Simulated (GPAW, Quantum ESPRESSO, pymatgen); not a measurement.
**Te2Au (Calaverite): relaxed cells against the measured structure**

A determination of Te2Au (Calaverite) (doi:10.1107/S0108768192007286, 1993; from the Crystallography Open Database) has the symmetry C2/m by its coordinates and, in the standard setting, a = 7.1890 Å, b = 4.4070 Å, c = 5.0690 Å, β = 90.04°; the temperature isn't stated. Of 1 other database entry left by a screen for date, conditions and known doubts (one for each paper, copies merged, outliers from papers on other subjects dropped), 1 agrees within 0.3 % on the edges; its volume differs by +0.3 %. The database also has entries of this formula in P-3m1, Pc and Pma2, which weren't examined. The calculations give a static lattice, without the thermal and zero-point expansion that the measured cell holds, so a cell somewhat smaller than measured can be the better one. Entries of this compound describe a modulated structure, of which this cell is the average. How near does each level of theory come, and at what cost?

Method: plane-wave DFT, scalar-relativistic, without spin-orbit coupling; levels PBEsol, LDA, vdW-DF-cx and PBEsol-D3(BJ), program as each step says, in Quantum ESPRESSO 7.5.

## (1) The structure

The structure is monoclinic, space group C2/m (No. 12). The conventional cell has a = 7.189 Å, b = 4.407 Å, c = 5.069 Å, α = 90.00°, β = 90.04°, γ = 90.00°. Te has 3 Au at 2.67 to 2.97 Å nearest. Nearest to Au lie 6 Te at 2.67 to 2.97 Å. Farther neighbours and most contacts between anions are not listed.

## (2) PBEsol, the base run (Quantum ESPRESSO, GBRV 1.5 ultrasoft)

PBEsol is the base level; it sets the cell against which the other runs are read. The cutoff is 544 eV.

The input, pw.in:

```
&control
  calculation = 'vc-relax'
  pseudo_dir = './'
  outdir = './tmp'
  disk_io = 'none'
  tstress = .true.
  tprnfor = .true.
  forc_conv_thr = 3.89e-04
  etot_conv_thr = 1.0e-4
  nstep = 60
/
&system
  ibrav = 0
  nat = 3
  ntyp = 2
  ecutwfc = 40
  ecutrho = 240
  occupations = 'smearing'
  smearing = 'fd'
  degauss = 0.00367
/
&electrons
  conv_thr = 1.5e-08
  mixing_beta = 0.4
  electron_maxstep = 120
/
&ions
/
&cell
  press_conv_thr = 0.15
/
ATOMIC_SPECIES
  Te 127.600 te_pbesol_v1.uspp.F.UPF
  Au 196.967 au_pbesol_v1.uspp.F.UPF
CELL_PARAMETERS angstrom
  3.59450000 -2.20350000 0.00000000
  3.59450000 2.20350000 0.00000000
  -0.00353883 0.00000000 5.06899876
ATOMIC_POSITIONS crystal
  Te 0.31160000 0.31160000 0.28780000
  Te 0.68840000 0.68840000 0.71220000
  Au 0.00000000 0.00000000 0.00000000
K_POINTS automatic
  9 9 7 0 0 0
```

The run is started by

```sh
$ OMP_NUM_THREADS=1 mpirun -n 4 pw.x -nk 4 -in pw.in > pw.x.log
```

What it wrote:

```text
Program PWSCF v.7.5 starts

     This program is part of the open-source Quantum ESPRESSO suite
     for quantum simulation of materials; please cite
         "P. Giannozzi et al., J. Phys.:Condens. Matter 21 395502 (2009);
         "P. Giannozzi et al., J. Phys.:Condens. Matter 29 465901 (2017);
         "P. Giannozzi et al., J. Chem. Phys. 152 154105 (2020);
          URL
     in publications or presentations arising from this work. More details at

     Parallel version (MPI & OpenMP), running on       4 processor cores
     Number of MPI processes:                 4
     Threads/MPI process:                     1

     MPI processes distributed on     1 nodes
     178043 MiB available memory on the printing compute node when the environment starts

     Current dimensions of program PWSCF are:
     Max number of different atomic species (ntypx) = 10
     Max number of k-points (npk) =  40000
     Max angular momentum in pseudopotentials (lmaxx) =  4
     Message from routine setup:
     using ibrav=0 with symmetry is DISCOURAGED, use correct ibrav instead

     K-points division:     npool     =       4
     Subspace diagonalization in iterative solution of the eigenvalue problem:
     a serial algorithm will be used

     G-vector sticks info
     --------------------
     sticks:   dense  smooth     PW     G-vecs:    dense   smooth      PW
     Sum        1081     719    219                34023    18465    3191

     Using Slab Decomposition

     bravais-lattice index     =            0
     lattice parameter (alat)  =       7.9674  a.u.
     unit-cell volume          =     541.8765 (a.u.)^3
     number of atoms/cell      =            3
     number of atomic types    =            2
     number of electrons       =        23.00
     number of Kohn-Sham states=           16
     kinetic-energy cutoff     =      40.0000  Ry
     charge density cutoff     =     240.0000  Ry
     scf convergence threshold =      1.5E-08
     mixing beta               =       0.4000
     number of iterations used =            8  plain     mixing
     energy convergence thresh.=      1.0E-04
     force convergence thresh. =      3.9E-04
     press convergence thresh. =      1.5E-01
     Exchange-correlation= SLA  PW   PSX  PSC
                           (   1   4  10   8   0   0   0)
     nstep                     =           60

     celldm(1)=   7.967351  celldm(2)=   0.000000  celldm(3)=   0.000000
     celldm(4)=   0.000000  celldm(5)=   0.000000  celldm(6)=   0.000000

     crystal axes: (cart. coord. in units of alat)
               a(1) = (   0.852557  -0.522634   0.000000 )
               a(2) = (   0.852557   0.522634   0.000000 )
               a(3) = (  -0.000839   0.000000   1.202284 )

     reciprocal axes: (cart. coord. in units 2 pi/alat)
               b(1) = (  0.586471 -0.956692  0.000409 )
               b(2) = (  0.586471  0.956692  0.000409 )
               b(3) = ( -0.000000  0.000000  0.831750 )

     PseudoPot. # 1 for Te read from file:
     ./te_pbesol_v1.uspp.F.UPF
     Pseudo is Ultrasoft + core correction, Zval =  6.0
     Generated by new atomic code, or converted to UPF format
     Using radial grid of  891 points,  5 beta functions with:
                l(1) =   0
                l(2) =   0
                l(3) =   1
                l(4) =   1
                l(5) =   2
     Q(r) pseudized with  6 coefficients,  rinner =    1.800   1.800   1.800
                                                       1.800   1.800

     PseudoPot. # 2 for Au read from file:
     ./au_pbesol_v1.uspp.F.UPF
     Pseudo is Ultrasoft + core correction, Zval = 11.0
     Generated by new atomic code, or converted to UPF format
     Using radial grid of  985 points,  7 beta functions with:
                l(1) =   0
                l(2) =   0
                l(3) =   1
                l(4) =   1
                l(5) =   2
[...]
Q(r) pseudized with  6 coefficients,  rinner =    1.900   1.900   1.900
                                                       1.900   1.900   1.900
                                                       1.900

     atomic species   valence    mass     pseudopotential
     Te                6.00   127.60000     Te( 1.00)
     Au               11.00   196.96700     Au( 1.00)

      4 Sym. Ops., with inversion, found

   Cartesian axes

     site n.     atom                  positions (alat units)
         1        Te     tau(   1) = (   0.5310719   0.0000000   0.3460174  )
         2        Te     tau(   2) = (   1.1732026  -0.0000000   0.8562667  )
         3        Au     tau(   3) = (   0.0000000   0.0000000   0.0000000  )

     number of k points=   160  Fermi-Dirac smearing, width (Ry)=  0.0037
     [... k-point list left out ...]

     Dense  grid:    34023 G-vectors     FFT dimensions: (  40,  40,  48)

     Smooth grid:    18465 G-vectors     FFT dimensions: (  36,  36,  40)

     Estimated max dynamical RAM per process >     103.98 MB

     Estimated total dynamical RAM >     391.01 MB

     Check: negative core charge=   -0.000001

     Initial potential from superposition of free atoms

     starting charge      22.9995, renormalised to      23.0000
     Starting wfcs are   17 randomized atomic wfcs

[...]
b(2) = (  0.584804  1.013018  0.000125 )
               b(3) = ( -0.000372 -0.000000  0.830511 )

     PseudoPot. # 1 for Te read from file:
     ./te_pbesol_v1.uspp.F.UPF
     Pseudo is Ultrasoft + core correction, Zval =  6.0
     Generated by new atomic code, or converted to UPF format
     Using radial grid of  891 points,  5 beta functions with:
[...]
Q(r) pseudized with  6 coefficients,  rinner =    1.800   1.800   1.800
                                                       1.800   1.800

     PseudoPot. # 2 for Au read from file:
     ./au_pbesol_v1.uspp.F.UPF
     Pseudo is Ultrasoft + core correction, Zval = 11.0
     Generated by new atomic code, or converted to UPF format
     Using radial grid of  985 points,  7 beta functions with:
[...]
l(3) =   1
                l(4) =   1
                l(5) =   2
                l(6) =   2
                l(7) =   3
     Q(r) pseudized with  6 coefficients,  rinner =    1.900   1.900   1.900
                                                       1.900   1.900   1.900
                                                       1.900

     atomic species   valence    mass     pseudopotential
     Te                6.00   127.60000     Te( 1.00)
     Au               11.00   196.96700     Au( 1.00)

      4 Sym. Ops., with inversion, found

   Cartesian axes

     site n.     atom                  positions (alat units)
         1        Te     tau(   1) = (   0.5695764  -0.0000000   0.3501148  )
         2        Te     tau(   2) = (   1.1401413  -0.0000000   0.8547301  )
         3        Au     tau(   3) = (   0.0000000   0.0000000   0.0000000  )

     number of k points=   160  Fermi-Dirac smearing, width (Ry)=  0.0037
     [... k-point list left out ...]

     Dense  grid:    32357 G-vectors     FFT dimensions: (  40,  40,  48)

     Smooth grid:    17499 G-vectors     FFT dimensions: (  32,  32,  40)

     Estimated max dynamical RAM per process >     100.06 MB

     Estimated total dynamical RAM >     376.56 MB

     Check: negative core charge=   -0.000001

     Initial potential from superposition of free atoms

     starting charge      22.9995, renormalised to      23.0000
     Starting wfcs are   17 randomized atomic wfcs

[...]
per-process dynamical memory:    56.0 Mb

     Self-consistent Calculation

[...]
c_bands:  1 eigenvalues not converged
     c_bands:  1 eigenvalues not converged
     c_bands:  1 eigenvalues not converged
     c_bands:  1 eigenvalues not converged
     c_bands:  1 eigenvalues not converged
     c_bands:  1 eigenvalues not converged
     c_bands:  1 eigenvalues not converged
     c_bands:  1 eigenvalues not converged
     c_bands:  1 eigenvalues not converged
     c_bands:  1 eigenvalues not converged
[...]
c_bands:  1 eigenvalues not converged
     c_bands:  1 eigenvalues not converged
     c_bands:  1 eigenvalues not converged
     c_bands:  1 eigenvalues not converged
[...]
c_bands:  1 eigenvalues not converged
[...]
total energy              =    -167.63964387 Ry
[...]
iteration #  9     ecut=    40.00 Ry     beta= 0.40
     Davidson diagonalization with overlap
     ethr =  3.77E-09,  avg # of iterations =  2.0

     total cpu time spent up to now is      361.0 secs

     total energy              =    -167.63964409 Ry
     estimated scf accuracy    <       0.00000002 Ry

     iteration # 10     ecut=    40.00 Ry     beta= 0.40
     Davidson diagonalization with overlap
     ethr =  1.05E-10,  avg # of iterations =  4.4

     total cpu time spent up to now is      363.1 secs

     total energy              =    -167.63964410 Ry
     estimated scf accuracy    <       0.00000003 Ry

     iteration # 11     ecut=    40.00 Ry     beta= 0.40
     Davidson diagonalization with overlap
     ethr =  1.05E-10,  avg # of iterations =  2.1

     total cpu time spent up to now is      364.5 secs

     total energy              =    -167.63964410 Ry
     estimated scf accuracy    <          1.2E-09 Ry

     iteration # 12     ecut=    40.00 Ry     beta= 0.40
     Davidson diagonalization with overlap
     ethr =  5.20E-12,  avg # of iterations =  2.7

     total cpu time spent up to now is      366.3 secs

     total energy              =    -167.63964410 Ry
     estimated scf accuracy    <          1.8E-10 Ry

     iteration # 13     ecut=    40.00 Ry     beta= 0.40
     Davidson diagonalization with overlap
     ethr =  8.02E-13,  avg # of iterations =  2.5

     total cpu time spent up to now is      367.8 secs

     End of self-consistent calculation
     [... eigenvalues left out ...]
     the Fermi energy is     9.2840 ev

!    total energy              =    -167.63964410 Ry
     estimated scf accuracy    <          1.0E-11 Ry
     smearing contrib. (-TS)   =      -0.00082059 Ry
     internal energy E=F+TS    =    -167.63882352 Ry

     The total energy is F=E-TS. E is the sum of the following terms:
     one-electron contribution =      -4.40352050 Ry
     hartree contribution      =      20.19499252 Ry
     xc contribution           =     -90.66527976 Ry
     ewald contribution        =     -92.76501578 Ry

     convergence has been achieved in  13 iterations

     Forces acting on atoms (cartesian axes, Ry/au):

     atom    1 type  1   force =     0.00001504    0.00000000   -0.00013533
     atom    2 type  1   force =    -0.00001504   -0.00000000    0.00013533
     atom    3 type  2   force =     0.00000000    0.00000000    0.00000000

     Total force =     0.000193     Total SCF correction =     0.000005

     Computing stress (Cartesian axis) and pressure

          total   stress  (Ry/bohr**3)                   (kbar)     P=        0.03
  -0.00000013   0.00000000  -0.00000067           -0.02        0.00       -0.10
  -0.00000000   0.00000084  -0.00000000           -0.00        0.12       -0.00
  -0.00000067  -0.00000000  -0.00000009           -0.10       -0.00       -0.01

     Message from routine punch:
     Nothing written, as per user request (disk_io='none')

     [... timings left out ...]
=------------------------------------------------------------------------------=
   JOB DONE.
=------------------------------------------------------------------------------=
```

Wall time 6.2 min (4 MPI ranks of Arm Neoverse V2, shared host); peak memory 0.58 GiB.

Step by step:

```csv
step,energy less that of the first step (eV),largest force (eV/Å),volume (Å³)
1,0.0000,0.2773,80.30
2,-0.0253,0.2563,79.50
3,-0.0468,0.2414,78.66
4,-0.0680,0.2253,77.45
5,-0.0784,0.2040,76.19
6,-0.0819,0.1872,76.17
7,-0.0858,0.1676,76.20
8,-0.0912,0.1371,76.24
9,-0.0975,0.0929,76.30
10,-0.1026,0.0394,76.36
11,-0.1034,0.0228,76.36
12,-0.1036,0.0179,76.32
13,-0.1039,0.0173,76.24
14,-0.1040,0.0190,76.16
15,-0.1042,0.0188,76.09
16,-0.1044,0.0145,76.06
17,-0.1045,0.0091,76.08
18,-0.1046,0.0077,76.13
19,-0.1047,0.0062,76.16
20,-0.1047,0.0034,76.16
21,-0.1044,0.0035,76.16
```

```csv
cell as run,before,after,change
a (Å),4.216,4.162,-1.3 %
b (Å),4.216,4.162,-1.3 %
c (Å),5.069,5.077,+0.1 %
α (°),90.03,89.99,-0.1 %
β (°),90.03,89.99,-0.1 %
γ (°),63.02,59.99,-4.8 %
volume (Å³/atom),26.77,25.39,-5.1 %
```

The atoms that moved most (Å, as changes of fractional coordinates times the final cell):

```csv
atom,dx,dy,dz,length
Te2,-0.155,0.000,-0.014,0.156
Te1,0.155,0.000,0.014,0.156
```

Final coordinates:

```
CELL_PARAMETERS angstrom
3.60475 -2.08098 0.00162
3.60475 2.08098 0.00162
-0.00108 0.00000 5.07656
ATOMIC_POSITIONS crystal
Te 0.33313 0.33313 0.29056
Te 0.66687 0.66687 0.70944
Au 0.00000 0.00000 0.00000
```

Quantum ESPRESSO ends a cell relaxation with one calculation on a basis chosen anew, whose energy isn't comparable with those of the walk. The program keeps the symmetry of the start, so no distortion to lower symmetry was tested.

Conventional cell: a = 7.2095 Å (+0.29 %), b = 4.1620 Å (-5.56 %), c = 5.0766 Å (+0.15 %), β = 89.99° (-0.05°); volume 25.388 Å³ an atom.

Within 0.03 Å the relaxed structure has a higher symmetry than the start, so the distortion of the measured structure is lost, and the errors compare two structures.

PBEsol: volume error -5.1 %.

## (3) LDA

The local density approximation comes next; it usually gives cells that are too small.

Changes to pw.in since step 2:

```diff
@@ -32,4 +32,4 @@
 ATOMIC_SPECIES
-  Te 127.600 te_pbesol_v1.uspp.F.UPF
-  Au 196.967 au_pbesol_v1.uspp.F.UPF
+  Te 127.600 te_lda_v1.uspp.F.UPF
+  Au 196.967 au_lda_v1.uspp.F.UPF
 CELL_PARAMETERS angstrom
```

What it wrote:

```text
[banner, memory and clock lines left out]
Program PWSCF v.7.5 starts

          URL

     Message from routine setup:
     using ibrav=0 with symmetry is DISCOURAGED, use correct ibrav instead

     G-vector sticks info

     bravais-lattice index     =            0
     lattice parameter (alat)  =       7.9674  a.u.
     unit-cell volume          =     541.8765 (a.u.)^3
     number of atoms/cell      =            3
[...]
SCF correction compared to forces is large: reduce conv_thr to get better values

     Computing stress (Cartesian axis) and pressure

          total   stress  (Ry/bohr**3)                   (kbar)     P=        0.10
[...]
-0.00000000   0.00000078  -0.00000000           -0.00        0.11       -0.00
  -0.00000003  -0.00000000   0.00000083           -0.00       -0.00        0.12

     Message from routine punch:
     Nothing written, as per user request (disk_io='none')

     [... timings left out ...]
[key lines of the parts left out:]
!    total energy              =    -168.02089744 Ry
the Fermi energy is     9.4184 ev
convergence has been achieved in  12 iterations
```

The job ended after 5.7 min (4 MPI ranks; peak memory 0.57 GiB).

Conventional cell: a = 7.1595 Å (-0.41 %), b = 4.1332 Å (-6.21 %), c = 5.0487 Å (-0.40 %), β = 90.00° (-0.04°); volume 24.900 Å³ an atom.

The relaxed structure has the symmetry P-3m1, not C2/m.

LDA: volume error -7.0 %, against -5.1 % for PBEsol; the edges move by 0.69 % at most.

## (4) vdW-DF-cx

vdW-DF-cx is a nonlocal functional that holds dispersion in the density itself; it runs on the PBE potentials.

Changes to pw.in since step 3:

```diff
@@ -20,2 +20,3 @@
   degauss = 0.00367
+  input_dft = 'vdw-df-cx'
 /
@@ -32,4 +33,4 @@
 ATOMIC_SPECIES
-  Te 127.600 te_lda_v1.uspp.F.UPF
-  Au 196.967 au_lda_v1.uspp.F.UPF
+  Te 127.600 te_pbe_v1.uspp.F.UPF
+  Au 196.967 au_pbe_v1.uspp.F.UPF
 CELL_PARAMETERS angstrom
```

What it wrote:

```text
[banner, memory and clock lines left out]
Program PWSCF v.7.5 starts

          URL

     IMPORTANT: XC functional enforced from input :
     Exchange-correlation= VDW-DF-CX
                           (   1   4  27   0   1   0   0)
     Any further DFT definition will be discarded
     Please, verify this is what you really want

     Message from routine setup:
     using ibrav=0 with symmetry is DISCOURAGED, use correct ibrav instead

[...]
-0.00000045  -0.00000000  -0.00000042           -0.07       -0.00       -0.06

     Message from routine punch:
     Nothing written, as per user request (disk_io='none')

     [... timings left out ...]
Note: The following floating-point exceptions are signalling: IEEE_UNDERFLOW_FLAG
Note: The following floating-point exceptions are signalling: IEEE_UNDERFLOW_FLAG
Note: The following floating-point exceptions are signalling: IEEE_UNDERFLOW_FLAG
Note: The following floating-point exceptions are signalling: IEEE_UNDERFLOW_FLAG
[key lines of the parts left out:]
!    total energy              =    -167.50169133 Ry
the Fermi energy is     9.1462 ev
convergence has been achieved in  11 iterations
```

It took 7 min on 4 MPI ranks; peak memory 0.61 GiB.

Conventional cell: a = 7.2313 Å (+0.59 %), b = 4.1744 Å (-5.28 %), c = 5.1060 Å (+0.73 %), β = 89.99° (-0.05°); volume 25.689 Å³ an atom.

vdW-DF-cx: volume error -4.0 %, against -5.1 % for PBEsol; the edges move by 0.58 % at most.

(Continued in part 2 of 2.)

[Logs are printed without paths, hosts, clocks, repeated set-up lines and the standing remarks that a program may print on its own settings, such as how far it seeks lower states.]

[Hosts, paths, dates, database ids (printed as entryN), source tags and the programs' standing remarks are cut or masked in the printed files.]

[Quantum ESPRESSO's closing line is left out.]
